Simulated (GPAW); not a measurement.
**Optical spectrum of PbS (Galena), level by level**

Settings are changed, step by step, from a base run on PbS (Galena). The cell comes from an older database entry, whose edges can differ from later determinations, mostly by under a per cent.

Method: DFT, PBE, plane-wave PAW (GPAW data sets), scalar-relativistic, RPA, optical limit, in GPAW 26.7.0.

Most raw output is cut from this account.

The database entry behind the starting cell differs from later determinations by our own check (about 0.1 % short), so it need not match the best structure at ambient conditions.

**1. Set-up**

It takes space group Fm-3m (No. 225, cubic). Conventional cell: a = 5.931 Å, b = 5.931 Å, c = 5.931 Å, α = 90.00°, β = 90.00°, γ = 90.00°. Pb has 6 S at 2.97 Å nearest. Nearest to S lie 6 Pb at 2.97 Å. Farther neighbours and most contacts between anions are not listed.

Coordinates:

```cif
data_structure
_symmetry_space_group_name_H-M 'P 1'
_symmetry_Int_Tables_number 1
_cell_length_a 4.1942
_cell_length_b 4.1942
_cell_length_c 4.1942
_cell_angle_alpha 60.000
_cell_angle_beta 60.000
_cell_angle_gamma 60.000
_cell_volume 52.17
loop_
_atom_site_label
_atom_site_type_symbol
_atom_site_fract_x
_atom_site_fract_y
_atom_site_fract_z
_atom_site_occupancy
Pb1 Pb 0.00000 0.00000 0.00000 1
S2 S 0.50000 0.50000 0.50000 1
```

**2. Ground state**

First the ground state: is it a metal or has it a gap?

This step: DFT, PBE, plane-wave PAW (GPAW data sets), scalar-relativistic, ground state (GPAW 26.7.0).

gs.py reads:

```python
from ase import Atoms
from ase.dft.bandgap import bandgap
from gpaw import GPAW, PW, FermiDirac

atoms = Atoms(['Pb', 'S'],
              cell=[[0.000000000000, 2.965750000000, 2.965750000000],
                    [2.965750000000, 0.000000000000, 2.965750000000],
                    [2.965750000000, 2.965750000000, 0.000000000000]],
              scaled_positions=[[0.000000000000, 0.000000000000, 0.000000000000],
                                [0.500000000000, 0.500000000000, 0.500000000000]],
              pbc=[True, True, True])
atoms.calc = GPAW(mode=PW(500), xc='PBE', kpts={'size': (7, 7, 7), 'gamma': True},
                  occupations=FermiDirac(0.05), maxiter=150, txt='gs.txt')
print('energy (eV)', atoms.get_potential_energy())
print('Fermi level (eV)', atoms.calc.get_fermi_level())
print('valence electrons', atoms.calc.get_number_of_electrons())
print('gap (eV)', bandgap(atoms.calc, output=None)[0])
print('direct gap (eV)', bandgap(atoms.calc, direct=True, output=None)[0])
atoms.calc.write('gs.gpw')
```

Run with:

```
$ OMP_NUM_THREADS=1 python gs.py
```

Elapsed: 9.1 s, on 1 thread of Arm Neoverse V1, shared host; peak memory 0.14 GiB.

This step gave:

- energy: -8.966 eV
- Fermi energy: 6.460 eV
- gap on the k-mesh: 0.9301 eV
- direct gap on the mesh: 0.9301 eV
- electrons: 20

There is a gap, 0.93 eV on this mesh (points off the mesh can give less), so no carriers' term is needed.

**3. Bands for the response**

At the fixed density, many empty bands are solved on the mesh of the response, since the spectrum sums over them.

This step: DFT, PBE, plane-wave PAW (GPAW data sets), scalar-relativistic, bands at fixed density (GPAW 26.7.0).

nscf.py reads:

```python
from ase.dft.bandgap import bandgap
from gpaw import GPAW, FermiDirac

calc = GPAW('gs.gpw').fixed_density(kpts={'size': (10, 10, 10), 'gamma': True}, nbands=43, convergence={'bands': 37},
                                    occupations=FermiDirac(0.001), txt='nscf.txt')
print('gap (eV)', bandgap(calc, output=None)[0])
print('direct gap (eV)', bandgap(calc, direct=True, output=None)[0])
print('top band over the Fermi level (eV)', min(calc.get_eigenvalues(kpt=k)[36] for k in range(len(calc.get_ibz_k_points()))) - calc.get_fermi_level())
calc.write('full.gpw', mode='all')
```

Run with:

```
$ OMP_NUM_THREADS=1 python nscf.py
```

It took 95 s on 1 thread; peak memory 0.2 GiB.

Numbers from this step:

```
gap on the k-mesh      : 0.3101 eV
direct gap on the mesh : 0.3101 eV
```

**4. Dielectric function, RPA**

Local fields let the induced charge screen the field inside the cell, which as a rule lowers ε, most along directions where the density is uneven.

This step: DFT, PBE, plane-wave PAW (GPAW data sets), scalar-relativistic, RPA, optical limit (GPAW 26.7.0).

df.py reads:

```python
from gpaw.response.df import DielectricFunction

df = DielectricFunction('full.gpw', frequencies={'type': 'nonlinear', 'domega0': 0.03, 'omega2': 8},
                        ecut=60,
                        eta=0.1,
                        nbands=37,
                        txt='df.txt')
for direction in ['x']:
    df.get_dielectric_function(xc='RPA', direction=direction, filename=f'df_{direction}.csv')
```

Run with:

```
$ OMP_NUM_THREADS=1 python df.py
```

Wall time 12 s (1 thread); peak memory 0.3 GiB.

Read-outs, printed or worked out from the files:

| Property | Result |
| --- | --- |
| electronic dielectric constant ε∞, mean over x, y and z (by symmetry where fewer were run) | 20.95 |

The Im ε, E ∥ x has structure finer than the step of the table below, so its rows give means over 0.5 eV, whole bins alone (the curve runs from 0 to 21.9 eV). Peaks (eV: height): 0.30: 8.84, 2.78: 37.0, 3.89: 23.2.

Sum at mesh points, not converged in k; values under the direct gap are tails of Lorentzian lines. Table of Im ε, E ∥ x by photon energy; means over each step:

```
photon energy (eV)  Im ε, E ∥ x
               0.5         3.60
               1.0         2.39
               1.5         5.72
               2.0         11.2
               2.5         23.0
               3.0         26.3
               3.5         14.5
               4.0         17.0
               4.5         6.01
               5.0         4.88
               5.5         4.14
               6.0         3.15
               6.5         2.44
               7.0         2.52
               7.5         2.41
               8.0         1.80
               8.5         2.48
               9.0         2.10
               9.5         1.92
              10.0         1.63
              10.5         1.59
              11.0         1.32
              11.5         1.25
              12.0         1.25
              12.5         1.31
              13.0         1.35
              13.5        0.839
              14.0        0.613
              14.5        0.543
              15.0        0.449
              15.5        0.403
              16.0        0.367
              16.5        0.313
              17.0        0.291
              17.5        0.319
              18.0        0.417
              18.5        0.573
              19.0        0.708
              19.5        0.682
              20.0        0.581
              20.5        0.535
              21.0        0.607
              21.5        0.549
```

**5. ALDA kernel**

The adiabatic LDA kernel adds short-range exchange and correlation to the response; in crystals it binds no excitons.

This step: DFT, PBE, plane-wave PAW (GPAW data sets), scalar-relativistic, linear-response TDDFT with the ALDA kernel, optical limit (GPAW 26.7.0).

df.py, as its differences from that of step 4:

```diff
@@ -8,2 +8,2 @@
 for direction in ['x']:
-    df.get_dielectric_function(xc='RPA', direction=direction, filename=f'df_{direction}.csv')
+    df.get_dielectric_function(xc='ALDA', direction=direction, filename=f'df_{direction}.csv')
```

Run with:

```
$ OMP_NUM_THREADS=1 python df.py
```

Elapsed: 14 s, on 1 thread; peak memory 0.78 GiB.

This step gave:

| Item | Value |
| --- | --- |
| electronic dielectric constant ε∞, mean over x, y and z (by symmetry where fewer were run) | 21.50 |

The Im ε has structure finer than the step of the table below, so its rows give means over 1 eV, whole bins alone (the curve runs from 0 to 21.9 eV). Peaks (eV: height): base run 0.3: 8.84, 2.8: 37.0, 3.9: 23.2; ALDA kernel 0.3: 8.93, 2.7: 39.0, 3.8: 23.2.

The runs together. The Im ε by photon energy; means over each step:

```
photon energy (eV)  base run  ALDA kernel
                 1      2.83         2.92
                 2      11.1         11.7
                 3      24.1         25.1
                 4      14.0         14.0
                 5      4.83         4.75
                 6      3.19         3.17
                 7      2.53         2.67
                 8      2.04         2.26
                 9      2.16         2.36
                10      1.67         1.83
                11      1.44         1.56
                12      1.23         1.33
                13      1.21         1.14
                14     0.651        0.595
                15     0.463        0.442
                16     0.362        0.347
                17     0.293        0.311
                18     0.429        0.484
                19     0.669        0.694
                20     0.598        0.586
                21     0.593        0.595
```

ε∞ goes from 21.0 to 21.5, at about the same cost with the bands' step included (this step alone took 14 s, against 12 s).

**6. What came out**

| Property | Result |
| --- | --- |
| electronic dielectric constant ε∞, mean over x, y and z (by symmetry where fewer were run) (RPA) | 21.0 |

ε∞ moves in “ALDA kernel” (+3 %). On the mesh the gap is 0.31 eV and the least direct gap 0.31 eV. In the base spectrum excitons and phonon-assisted transitions are missing; PBE gaps are as a rule too small, which pulls the onset down and ε∞ up, while the missing spin-orbit coupling works the other way with such heavy atoms. Spin-orbit coupling is left out although heavy atoms are present. In the base run the sum runs over mesh points 0.18 Å⁻¹ apart with no interpolation, so peaks are partly noise of the mesh; over so small a direct gap single mesh points weigh heavily, so ε∞, n and their changes from run to run can be far off.

[Machine, clock and banner lines and Python warnings are left out of the logs.]

[Logs are printed without paths, hosts, clocks, repeated set-up lines and the standing remarks that a program may print on its own settings, such as how far it seeks lower states.]

[Hosts, paths, dates, database ids (printed as entryN), source tags and the programs' standing remarks are cut or masked in the printed files.]
